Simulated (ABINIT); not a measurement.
# TaAgO3 (Pm-3m): RPA correlation energy against the basis, part 2 of 2

How does the RPA correlation energy of TaAgO3 (Pm-3m) approach its basis limit?

ABINIT 10.8.3.22 (patched build); PBEsol and many-body steps on it, plane waves.

So far. Step 2 (Empty states on the mesh, 2×2×2 mesh, 235 bands): On this mesh the gap is 1.588 eV. Step 3 (RPA energy: 2×2×2 mesh, 56 bands, screening to 43.5 eV): Local fields lower ε∞ by 3 %. On a Γ-centred mesh this coarse the value itself is usually too large, while a short band sum pulls it down.

## (5) RPA energy: 2×2×2 mesh, 149 bands, screening to 108.8 eV

Level of this step: RPA screening on PBEsol, plane waves, norm-conserving pseudopotentials (ABINIT).

File run.abi:

```
acell 3*1.0 Angstrom
rprim 
  3.999370000000 0.000000000000 0.000000000000
  0.000000000000 3.999370000000 0.000000000000
  0.000000000000 0.000000000000 3.999370000000
ntypat 3
znucl 73 47 8
natom 5
typat 1 2 3 3 3
xred 
  0.000000000000 0.000000000000 0.000000000000
  0.500000000000 0.500000000000 0.500000000000
  0.000000000000 0.000000000000 0.500000000000
  0.000000000000 0.500000000000 0.000000000000
  0.500000000000 0.000000000000 0.000000000000
pp_dirpath "pseudos"
pseudos "Ta.upf, Ag.upf, O.upf"
ecut 37
ngkpt 2 2 2
nshiftk 1
shiftk 0 0 0
kptopt 1
chksymbreak 0
istwfk *1
occopt 1
irdwfk 1
optdriver 3
nband 149
ecuteps 4
inclvkb 2
awtr 1
symchi 1
gwcalctyp 1
nfreqre 0
nfreqim 8
gwrpacorr 1
indata_prefix "in"
outdata_prefix "out"
tmpdata_prefix "tmp"
```

Command:

```bash
abinit run.abi > log
```

Numbers of over 12 decimals in the logs are rounded to 6 here.

Output:

```text
.Version 10.8.3.22 of ABINIT. v10.8.2 released Aug 2026.

 Symmetries : space group Pm -3 m (#221); Bravais cP (primitive cubic)
[... echo of the input left out ...]
== DATASET  1 ==================================================================
-   mpi_nproc: 1, omp_nthreads: -1 (-1 if OMP is not activated)

--- !DatasetInfo
iteration_state: {dtset: 1, }
dimensions: {natom: 5, nkpt: 4, mband: 149, nsppol: 1, nspinor: 1, nspden: 1, mpw: 4697, }
cutoff_energies: {ecut:  37.0, pawecutdg:  -1.0, }
[...]
[... chi0 elements left out ...]
  [... further frequencies ...]

 For q-point:  0.000010 0.000020 0.000030
  dielectric constant =  11.7008
  dielectric constant without local fields =  12.2702

  Average fulfillment of the sum rule on Im[epsilon] for q-point    1 :     68.68  [%]
[... wings left out ...]
  q-point number  2        q = ( 0.500000, 0.000000, 0.000000) [r.l.u.]
--------------------------------------------------------------------------------
[... chi0 elements left out ...]
  [... further frequencies ...]

  Average fulfillment of the sum rule on Im[epsilon] for q-point    2 :     75.62  [%]

 [... 2 further q-points ...]
```

Run time: 73 s. Hardware: 1 MPI rank of Arm Neoverse V2, shared host; peak memory 0.33 GiB.

This step gave:

- ε∞ with local fields, on this mesh, along the program's q direction: 11.70
- the same without local fields: 12.27
- plasma frequency: 32.83 eV
- plane waves in the screening matrix: 171
- RPA correlation energy: -40.08 eV

## (6) RPA energy: 2×2×2 mesh, 215 bands, screening to 144.2 eV

Edit run.abi of step 5 so:

```diff
@@ -27,4 +27,4 @@
 optdriver 3
-nband 149
-ecuteps 4
+nband 215
+ecuteps 5.3
 inclvkb 2
```

Command:

```bash
abinit run.abi > log
```

Output:

```text
.Version 10.8.3.22 of ABINIT. v10.8.2 released Aug 2026.

 Symmetries : space group Pm -3 m (#221); Bravais cP (primitive cubic)
[... echo of the input left out ...]
== DATASET  1 ==================================================================
-   mpi_nproc: 1, omp_nthreads: -1 (-1 if OMP is not activated)

--- !DatasetInfo
iteration_state: {dtset: 1, }
dimensions: {natom: 5, nkpt: 4, mband: 215, nsppol: 1, nspinor: 1, nspden: 1, mpw: 4697, }
cutoff_energies: {ecut:  37.0, pawecutdg:  -1.0, }
[...]
[... chi0 elements left out ...]
  [... further frequencies ...]

 For q-point:  0.000010 0.000020 0.000030
  dielectric constant =  11.6828
  dielectric constant without local fields =  12.2762

  Average fulfillment of the sum rule on Im[epsilon] for q-point    1 :     78.32  [%]
[... wings left out ...]
  q-point number  2        q = ( 0.500000, 0.000000, 0.000000) [r.l.u.]
--------------------------------------------------------------------------------
[... chi0 elements left out ...]
  [... further frequencies ...]

  Average fulfillment of the sum rule on Im[epsilon] for q-point    2 :     83.68  [%]

 [... 2 further q-points ...]
```

The job ended after 2.4 min (1 MPI rank; peak memory 0.53 GiB).

This step gave:

```yaml
eps_infinity_with_local_fields_on_this_mesh_along_the_program_s_q_direction: 11.68
the_same_without_local_fields: 12.28
plasma_frequency: 32.83 eV
plane_waves_in_the_screening_matrix: 251
rpa_correlation_energy: -48.49 eV
```

## (7) RPA energy: 2×2×2 mesh, 92 bands, screening to 136.1 eV, 2 frequencies

Edit run.abi of step 6 so:

```diff
@@ -27,4 +27,4 @@
 optdriver 3
-nband 215
-ecuteps 5.3
+nband 92
+ecuteps 5
 inclvkb 2
@@ -34,3 +34,3 @@
 nfreqre 0
-nfreqim 8
+nfreqim 2
 gwrpacorr 1
```

Command:

```bash
abinit run.abi > log
```

Output:

```text
.Version 10.8.3.22 of ABINIT. v10.8.2 released Aug 2026.

 Symmetries : space group Pm -3 m (#221); Bravais cP (primitive cubic)
[... echo of the input left out ...]
== DATASET  1 ==================================================================
-   mpi_nproc: 1, omp_nthreads: -1 (-1 if OMP is not activated)

--- !DatasetInfo
iteration_state: {dtset: 1, }
dimensions: {natom: 5, nkpt: 4, mband: 92, nsppol: 1, nspinor: 1, nspden: 1, mpw: 4697, }
cutoff_energies: {ecut:  37.0, pawecutdg:  -1.0, }
[...]
[... chi0 elements left out ...]
  [... further frequencies ...]

 For q-point:  0.000010 0.000020 0.000030
  dielectric constant =  11.6649
  dielectric constant without local fields =  12.2404

  Average fulfillment of the sum rule on Im[epsilon] for q-point    1 :     49.27  [%]
[... wings left out ...]
  q-point number  2        q = ( 0.500000, 0.000000, 0.000000) [r.l.u.]
--------------------------------------------------------------------------------
[... chi0 elements left out ...]
  [... further frequencies ...]

  Average fulfillment of the sum rule on Im[epsilon] for q-point    2 :     58.96  [%]

 [... 2 further q-points ...]
```

The job ended after 41 s (1 MPI rank; peak memory 0.29 GiB).

This step gave:

```
ε∞ with local fields, on this mesh, along the program's q direction : 11.66
the same without local fields                                       : 12.24
plasma frequency                                                    : 32.83 eV
plane waves in the screening matrix                                 : 251
RPA correlation energy                                              : -32.28 eV
```

## (8) The rungs together

Times are wall times on 1 MPI rank of Arm Neoverse V2, shared host, good to a factor of about two.

```csv
bands,cutoff (eV),plane waves,frequencies,E_c (eV/atom),time
56,43.5,33,8,-2.739,15 s
92,70.7,81,8,-5.420,32 s
149,108.8,171,8,-8.016,73 s
215,144.2,251,8,-9.697,2.4 min
92,136.1,251,2,-6.455,41 s
```

## (9) Summary of results

| Property | Result |
| --- | --- |
| 2×2×2 mesh, 56 bands, screening to 43.5 eV | -2.739 eV/atom |
| 2×2×2 mesh, 92 bands, screening to 70.7 eV | -5.420 eV/atom |
| 2×2×2 mesh, 149 bands, screening to 108.8 eV | -8.016 eV/atom |
| 2×2×2 mesh, 215 bands, screening to 144.2 eV | -9.697 eV/atom |
| limit by the two highest rungs | -12.89 eV/atom |

**Reading.** Rows off the diagonal of bands and cutoff are checks and stay out of the ladder. The energy is still falling: −1.681 eV/atom over the last rung. A line in cutoff^(−3/2) puts the limit near -12.89 eV/atom, 33 % beyond the top rung; the pair below gives -10.87, so the estimate is rough. The value holds the valence electrons of these pseudopotentials alone, on one mesh; differences between structures converge far faster than the total.

[Paths, hosts, dates, memory and timing lines, banners, echoed tables and standing remarks are left out of the program output.]

[Logs are printed without paths, hosts, clocks, repeated set-up lines and the standing remarks that a program may print on its own settings, such as how far it seeks lower states.]

[Runs of the session that timed out or met a known fault of the program may be left out.]

[Hosts, paths, dates, database ids (printed as entryN), source tags and the programs' standing remarks are cut or masked in the printed files.]

[G0W0 gaps are taken among the corrected bands and points alone; a level outside them can change the order at an edge.]

[Where the unnamed code stands beside ABINIT at settings called matched, ABINIT's density can come from a denser mesh and the files from another edition; pairs whose starting gaps differed by over 0.03 eV were left out, so agreement reads better than it is.]
